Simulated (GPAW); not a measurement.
**Cost against accuracy in the optics of SrCl2**

Aim: to see which settings the spectrum of SrCl2 depends on, and what each costs.

Method: DFT, LDA, plane-wave PAW (GPAW data sets), scalar-relativistic, RPA, optical limit, in GPAW 26.7.0.

### 1. The starting structure

It takes space group Fm-3m (No. 225, cubic). Conventional cell: a = 6.977 Å, b = 6.977 Å, c = 6.977 Å, α = 90.00°, β = 90.00°, γ = 90.00°. Nearest to Sr lie 8 Cl at 3.02 Å. Cl has 4 Sr at 3.02 Å nearest. Farther neighbours and most contacts between anions are not listed.

### 2. Ground state

First the ground state: is it a metal or has it a gap?

This step: DFT, LDA, plane-wave PAW (GPAW data sets), scalar-relativistic, ground state (GPAW 26.7.0).

gs.py reads:

```python
from ase import Atoms
from ase.dft.bandgap import bandgap
from gpaw import GPAW, PW, FermiDirac

atoms = Atoms(['Sr', 'Cl', 'Cl'],
              cell=[[0.000000000000, 3.488350000000, 3.488350000000],
                    [3.488350000000, 0.000000000000, 3.488350000000],
                    [3.488350000000, 3.488350000000, 0.000000000000]],
              scaled_positions=[[0.000000000000, 0.000000000000, 0.000000000000],
                                [0.750000000000, 0.750000000000, 0.750000000000],
                                [0.250000000000, 0.250000000000, 0.250000000000]],
              pbc=[True, True, True])
atoms.calc = GPAW(mode=PW(500), xc='LDA', kpts={'size': (6, 6, 6), 'gamma': True},
                  occupations=FermiDirac(0.05), maxiter=150, txt='gs.txt')
print('energy (eV)', atoms.get_potential_energy())
print('Fermi level (eV)', atoms.calc.get_fermi_level())
print('valence electrons', atoms.calc.get_number_of_electrons())
print('gap (eV)', bandgap(atoms.calc, output=None)[0])
print('direct gap (eV)', bandgap(atoms.calc, direct=True, output=None)[0])
atoms.calc.write('gs.gpw')
```

Run with:

```
$ OMP_NUM_THREADS=1 python gs.py
```

Numbers of over 12 decimals in the logs are rounded to 6 here.

What it wrote:

```text
__  _  _
 | _ |_)|_||  |
 |__||  | ||/\| - 26.7.0

Versions:
  Python: 3.12.14
  ASE:    3.29.0
  Numpy:  2.5.5
  Scipy:  1.18.1
  Libxc:  7.0.0

Input parameters:
  mode=PW(ecut=500.0),
  kpts=MonkhorstPack(size=(6, 6, 6), gamma=True),
  maxiter=150,
  occupations=Occupations(name='fermi-dirac', width=0.05, fixmagmom=False),
  xc=XC(name='LDA')

Diagonalizing LCAO Hamiltonian
Converting LCAO to pw mode

[...]
|         11 |         1.092 |     2.000 |
|         12 |         6.320 |     0.000 |

Gap: 4.883 eV
Transition (v -> c):
  (s=0, k=12, n=11, [0.50, 0.50, 0.00]) -> (s=0, k=0, n=12, [0.00, 0.00, 0.00])
Direct/indirect transitions are different
Direct gap: 5.167 eV
Transition at: (s=0, k=12, n=11, [0.50, 0.50, 0.00])

--- standard output ---
energy (eV) -14.053818
Fermi level (eV) 3.542436
valence electrons 24.0
gap (eV) 4.882766
direct gap (eV) 5.167210
[key lines of the parts left out:]
Converged in 8 steps
Free energy:     -14.053818
dipole moment: (-27.322163, -27.322163, -27.322163)  # |e|*Ang
```

The job ended after 8.1 s (1 thread of Arm Neoverse V2, shared host; peak memory 0.14 GiB).

Read-outs, printed or worked out from the files:

```
energy                 : -14.05 eV
Fermi energy           : 3.542 eV
gap on the k-mesh      : 4.883 eV
direct gap on the mesh : 5.167 eV
electrons              : 24
```

There is a gap, 4.88 eV on this mesh (points off the mesh can give less), so no carriers' term is needed.

### 3. Bands for the response

The response needs many more empty bands than the density does.

This step: DFT, LDA, plane-wave PAW (GPAW data sets), scalar-relativistic, bands at fixed density (GPAW 26.7.0).

nscf.py reads:

```python
from ase.dft.bandgap import bandgap
from gpaw import GPAW, FermiDirac

calc = GPAW('gs.gpw').fixed_density(kpts={'size': (16, 16, 16), 'gamma': True}, nbands=59, convergence={'bands': 53},
                                    occupations=FermiDirac(0.001), txt='nscf.txt')
print('gap (eV)', bandgap(calc, output=None)[0])
print('direct gap (eV)', bandgap(calc, direct=True, output=None)[0])
print('top band over the Fermi level (eV)', min(calc.get_eigenvalues(kpt=k)[52] for k in range(len(calc.get_ibz_k_points()))) - calc.get_fermi_level())
calc.write('full.gpw', mode='all')
```

Run with:

```
$ OMP_NUM_THREADS=1 python nscf.py
```

What it wrote:

```text
Diagonalizing LCAO Hamiltonian
Converting LCAO to pw mode
convergence criteria:
- Maximum integral of absolute [eigenst]ate change: 4e-08 eV^2 / valence electron
maximum number of iterations: 150

SCF iterations
|iter     |      energy | eigst |  dens |
|iter:   1||             | +3.76 |       |
|iter:   2||             | +2.47 |       |
|iter:   3||             | +1.42 |       |
[...]
|iter:  11||             | -6.45 |       |
|iter:  12||             | -7.09 |       |
|iter:  13||             | -7.64c|       |
SCF steps: 13
  __  _  _
 | _ |_)|_||  |
 |__||  | ||/\| - 26.7.0

Versions:
  Python: 3.12.14
  ASE:    3.29.0
  Numpy:  2.5.5
  Scipy:  1.18.1
  Libxc:  7.0.0

Input parameters:
  mode=PW(ecut=500.0),
  convergence={'bands': 53},
  gpts=array([27, 27, 27]),
  kpts=MonkhorstPack(size=(16, 16, 16), gamma=True),
  maxiter=150,
  nbands=59,
  occupations=Occupations(name='fermi-dirac', width=0.001, fixmagmom=False),
  parallel={},
  xc=XC(name='LDA')

--- standard output ---
gap (eV) 4.882766
direct gap (eV) 5.167210
top band over the Fermi level (eV) 28.529436
```

It took 6.9 min on 1 thread; peak memory 0.52 GiB.

### 4. Dielectric function, RPA

Transitions between filled and empty bands, summed over the zone, give the optical response, so mesh, band count and broadening shape it.

The induced potential is part of this response.

This step: DFT, LDA, plane-wave PAW (GPAW data sets), scalar-relativistic, RPA, optical limit (GPAW 26.7.0).

df.py reads:

```python
from gpaw.response.df import DielectricFunction

df = DielectricFunction('full.gpw', frequencies={'type': 'nonlinear', 'domega0': 0.03, 'omega2': 8},
                        ecut=30,
                        eta=0.2,
                        nbands=53,
                        txt='df.txt')
for direction in ['x']:
    df.get_dielectric_function(xc='RPA', direction=direction, filename=f'df_{direction}.csv')
```

Run with:

```
$ OMP_NUM_THREADS=1 python df.py
```

What it wrote:

```text
Using integrator: PointIntegrator
NonLinearFrequencyDescriptor(from 0.000 to 65.392 eV, 498 points)
Nonperiodic BCs:  [False False False]
Using integrator: PointIntegrator
NonLinearFrequencyDescriptor(from 0.000 to 65.392 eV, 498 points)
Nonperiodic BCs:  [False False False]

Calculating chi0 body with:
    Ground state adapter containing:
    Number of spins: 1
    Number of kpoints: 4096
    Number of irreducible kpoints: 145
    Number of completely occupied states: 12
    Number of partially occupied states: 12

    Linear response parametrization:
    q_c: [0.0, 0.0, 0.0]
[...]
Calculating chi0 optical extensions with:
    Ground state adapter containing:
    Number of spins: 1
    Number of kpoints: 4096
    Number of irreducible kpoints: 145
    Number of completely occupied states: 12
    Number of partially occupied states: 12

    Linear response parametrization:
    Number of frequency points: 498
    Planewave cutoff: 30.0
    Number of bands: 53
    Number of planewaves: 27
    Broadening (eta): 0.2
Integrating chi0 head and wings.

Symmetries of q_c:
    Direct symmetries (Uq -> q): 48
    Indirect symmetries (TUq -> q): 0
In total 48 allowed symmetries.

145 groups of equivalent kpoints. 96.4599609375% reduction.

Integral kind: spectral function wings
```

It took 60 s on 1 thread; peak memory 0.26 GiB.

This step gave:

| Quantity | Value |
| --- | --- |
| electronic dielectric constant ε∞, mean over x, y and z (by symmetry where fewer were run) | 2.876 |
| main peak of Im epsilon, first axis | 7.468 eV |

Values under the direct gap are tails of Lorentzian lines. Table of Im ε, E ∥ x by photon energy; read off at these points:

```
photon energy (eV)  Im ε, E ∥ x
               0.0            0
               0.5      0.00463
               1.0      0.00949
               1.5       0.0149
               2.0       0.0211
               2.5       0.0288
               3.0       0.0387
               3.5       0.0525
               4.0       0.0735
               4.5        0.110
               5.0        0.204
               5.5        0.576
               6.0         1.17
               6.5         1.83
               7.0         3.44
               7.5         4.88
               8.0         4.10
               8.5         3.18
               9.0         2.72
               9.5         2.90
              10.0         2.33
              10.5         1.64
              11.0         1.56
              11.5         1.60
              12.0         1.42
              12.5         1.49
              13.0         1.40
              13.5         1.09
              14.0         1.10
              14.5         1.10
              15.0         1.19
              15.5         1.05
              16.0         1.27
              16.5         1.19
              17.0        0.861
              17.5        0.875
              18.0        0.952
              18.5        0.874
              19.0        0.760
              19.5        0.722
```

The Im ε, E ∥ x has its highest peak at 7.50 eV. 

### 5. Bootstrap kernel with scissors of 1 eV

A long-range kernel whose strength is iterated with ε.

This step: DFT, LDA, plane-wave PAW (GPAW data sets), scalar-relativistic, linear-response TDDFT with the bootstrap kernel, optical limit (GPAW 26.7.0).

df.py, as its differences from that of step 4:

```diff
@@ -6,4 +6,5 @@
                         nbands=53,
+                        eshift=1,
                         txt='df.txt')
 for direction in ['x']:
-    df.get_dielectric_function(xc='RPA', direction=direction, filename=f'df_{direction}.csv')
+    df.get_dielectric_function(xc='Bootstrap', direction=direction, filename=f'df_{direction}.csv')
```

Run with:

```
$ OMP_NUM_THREADS=1 python df.py
```

What it wrote:

```text
Using integrator: PointIntegrator
NonLinearFrequencyDescriptor(from 0.000 to 65.392 eV, 498 points)
Nonperiodic BCs:  [False False False]
Using integrator: PointIntegrator
NonLinearFrequencyDescriptor(from 0.000 to 65.392 eV, 498 points)
Nonperiodic BCs:  [False False False]

Calculating chi0 body with:
    Ground state adapter containing:
    Number of spins: 1
    Number of kpoints: 4096
    Number of irreducible kpoints: 145
    Number of completely occupied states: 12
    Number of partially occupied states: 12

    Linear response parametrization:
    q_c: [0.0, 0.0, 0.0]
[...]
Calculating chi0 optical extensions with:
    Ground state adapter containing:
    Number of spins: 1
    Number of kpoints: 4096
    Number of irreducible kpoints: 145
    Number of completely occupied states: 12
    Number of partially occupied states: 12

    Linear response parametrization:
    Number of frequency points: 498
    Planewave cutoff: 30.0
    Number of bands: 53
    Number of planewaves: 27
    Broadening (eta): 0.2
Integrating chi0 head and wings.

Symmetries of q_c:
    Direct symmetries (Uq -> q): 48
    Indirect symmetries (TUq -> q): 0
In total 48 allowed symmetries.

145 groups of equivalent kpoints. 96.4599609375% reduction.

Integral kind: spectral function wings
```

The job ended after 61 s (1 thread; peak memory 0.26 GiB).

Read-outs, printed or worked out from the files:

```
electronic dielectric constant ε∞, mean over x, y and z (by symmetry where fewer were run) : 3.320
main peak of Im epsilon, first axis                                                        : 7.837 eV
```

The runs together. Im ε against photon energy; read off at these points:

```
photon energy (eV)  base run  bootstrap kernel with scissors of 1 eV
               0.0         0                                       0
               1.0   0.00949                                  0.0121
               2.0    0.0211                                  0.0266
               3.0    0.0387                                  0.0478
               4.0    0.0735                                  0.0856
               5.0     0.204                                   0.175
               6.0      1.17                                   0.619
               7.0      3.44                                    4.83
               7.5      4.88                                    7.24
               7.8      4.45                                    9.15
               8.0      4.10                                    8.61
               9.0      2.72                                    3.55
              10.0      2.33                                    2.55
              11.0      1.56                                    1.76
              12.0      1.42                                    1.44
              13.0      1.40                                    1.34
              14.0      1.10                                    1.25
              15.0      1.19                                    1.07
              16.0      1.27                                    1.17
              17.0     0.861                                    1.21
              18.0     0.952                                   0.763
              19.0     0.760                                   0.865
```

ε∞ goes from 2.88 to 3.32 and the main peak goes from 7.47 to 7.84 eV, at about the same cost with the bands' step included (this step alone took 61 s, against 60 s). Kernel and scissors change together here, so their effects are mixed.

### 6. ALDA kernel

The adiabatic LDA kernel adds short-range exchange and correlation to the response; in crystals it binds no excitons.

This step: DFT, LDA, plane-wave PAW (GPAW data sets), scalar-relativistic, linear-response TDDFT with the ALDA kernel, optical limit (GPAW 26.7.0).

df.py reads:

```python
from gpaw.response.df import DielectricFunction

df = DielectricFunction('full.gpw', frequencies={'type': 'nonlinear', 'domega0': 0.03, 'omega2': 8},
                        ecut=30,
                        eta=0.2,
                        nbands=53,
                        txt='df.txt')
for direction in ['x']:
    df.get_dielectric_function(xc='ALDA', direction=direction, filename=f'df_{direction}.csv')
```

Run with:

```
$ OMP_NUM_THREADS=1 python df.py
```

What it wrote:

```text
Using integrator: PointIntegrator
NonLinearFrequencyDescriptor(from 0.000 to 65.392 eV, 498 points)
Nonperiodic BCs:  [False False False]
Using integrator: PointIntegrator
NonLinearFrequencyDescriptor(from 0.000 to 65.392 eV, 498 points)
Nonperiodic BCs:  [False False False]

Calculating chi0 body with:
    Ground state adapter containing:
    Number of spins: 1
    Number of kpoints: 4096
    Number of irreducible kpoints: 145
    Number of completely occupied states: 12
    Number of partially occupied states: 12

    Linear response parametrization:
    q_c: [0.0, 0.0, 0.0]
[...]
Calculating chi0 optical extensions with:
    Ground state adapter containing:
    Number of spins: 1
    Number of kpoints: 4096
    Number of irreducible kpoints: 145
    Number of completely occupied states: 12
    Number of partially occupied states: 12

    Linear response parametrization:
    Number of frequency points: 498
    Planewave cutoff: 30.0
    Number of bands: 53
    Number of planewaves: 27
    Broadening (eta): 0.2
Integrating chi0 head and wings.

Symmetries of q_c:
    Direct symmetries (Uq -> q): 48
    Indirect symmetries (TUq -> q): 0
In total 48 allowed symmetries.

145 groups of equivalent kpoints. 96.4599609375% reduction.

Integral kind: spectral function wings
```

Wall time 63 s (1 thread); peak memory 0.49 GiB.

Numbers from this step:

| Quantity | Value |
| --- | --- |
| electronic dielectric constant ε∞, mean over x, y and z (by symmetry where fewer were run) | 3.020 |
| main peak of Im epsilon, first axis | 7.440 eV |

The runs together. The Im ε by photon energy; read off at these points:

```
photon energy (eV)  base run  ALDA kernel
              0.00         0            0
              0.50   0.00463      0.00491
              1.00   0.00949       0.0101
              1.50    0.0149       0.0158
              2.00    0.0211       0.0224
              2.50    0.0288       0.0305
              3.00    0.0387       0.0410
              3.50    0.0525       0.0554
              4.00    0.0735       0.0773
              4.50     0.110        0.115
              5.00     0.204        0.211
              5.50     0.576        0.585
              6.00      1.17         1.20
              6.50      1.83         1.93
              7.00      3.44         3.69
              7.44      4.89         5.19
              7.50      4.88         5.15
              8.00      4.10         4.21
              8.50      3.18         3.24
              9.00      2.72         2.83
              9.50      2.90         3.02
             10.00      2.33         2.40
             10.50      1.64         1.79
             11.00      1.56         1.81
             11.50      1.60         1.94
             12.00      1.42         1.81
             12.50      1.49         1.91
             13.00      1.40         1.70
             13.50      1.09         1.33
             14.00      1.10         1.37
             14.50      1.10         1.35
             15.00      1.19         1.47
             15.50      1.05         1.28
             16.00      1.27         1.47
             16.50      1.19         1.25
             17.00     0.861        0.928
             17.50     0.875        0.996
             18.00     0.952         1.08
             18.50     0.874         1.04
             19.00     0.760        0.938
             19.50     0.722        0.884
```

ε∞ goes from 2.88 to 3.02 and the main peak goes from 7.47 to 7.44 eV, at about the same cost with the bands' step included (this step alone took 63 s, against 60 s).

The Im ε (base run) has its highest peak at 7.50 eV. 

(Part 1 of 2 ends here.)

[Machine, clock and banner lines and Python warnings are left out of the logs.]

[Logs are printed without paths, hosts, clocks, repeated set-up lines and the standing remarks that a program may print on its own settings, such as how far it seeks lower states.]

[Hosts, paths, dates, database ids (printed as entryN), source tags and the programs' standing remarks are cut or masked in the printed files.]
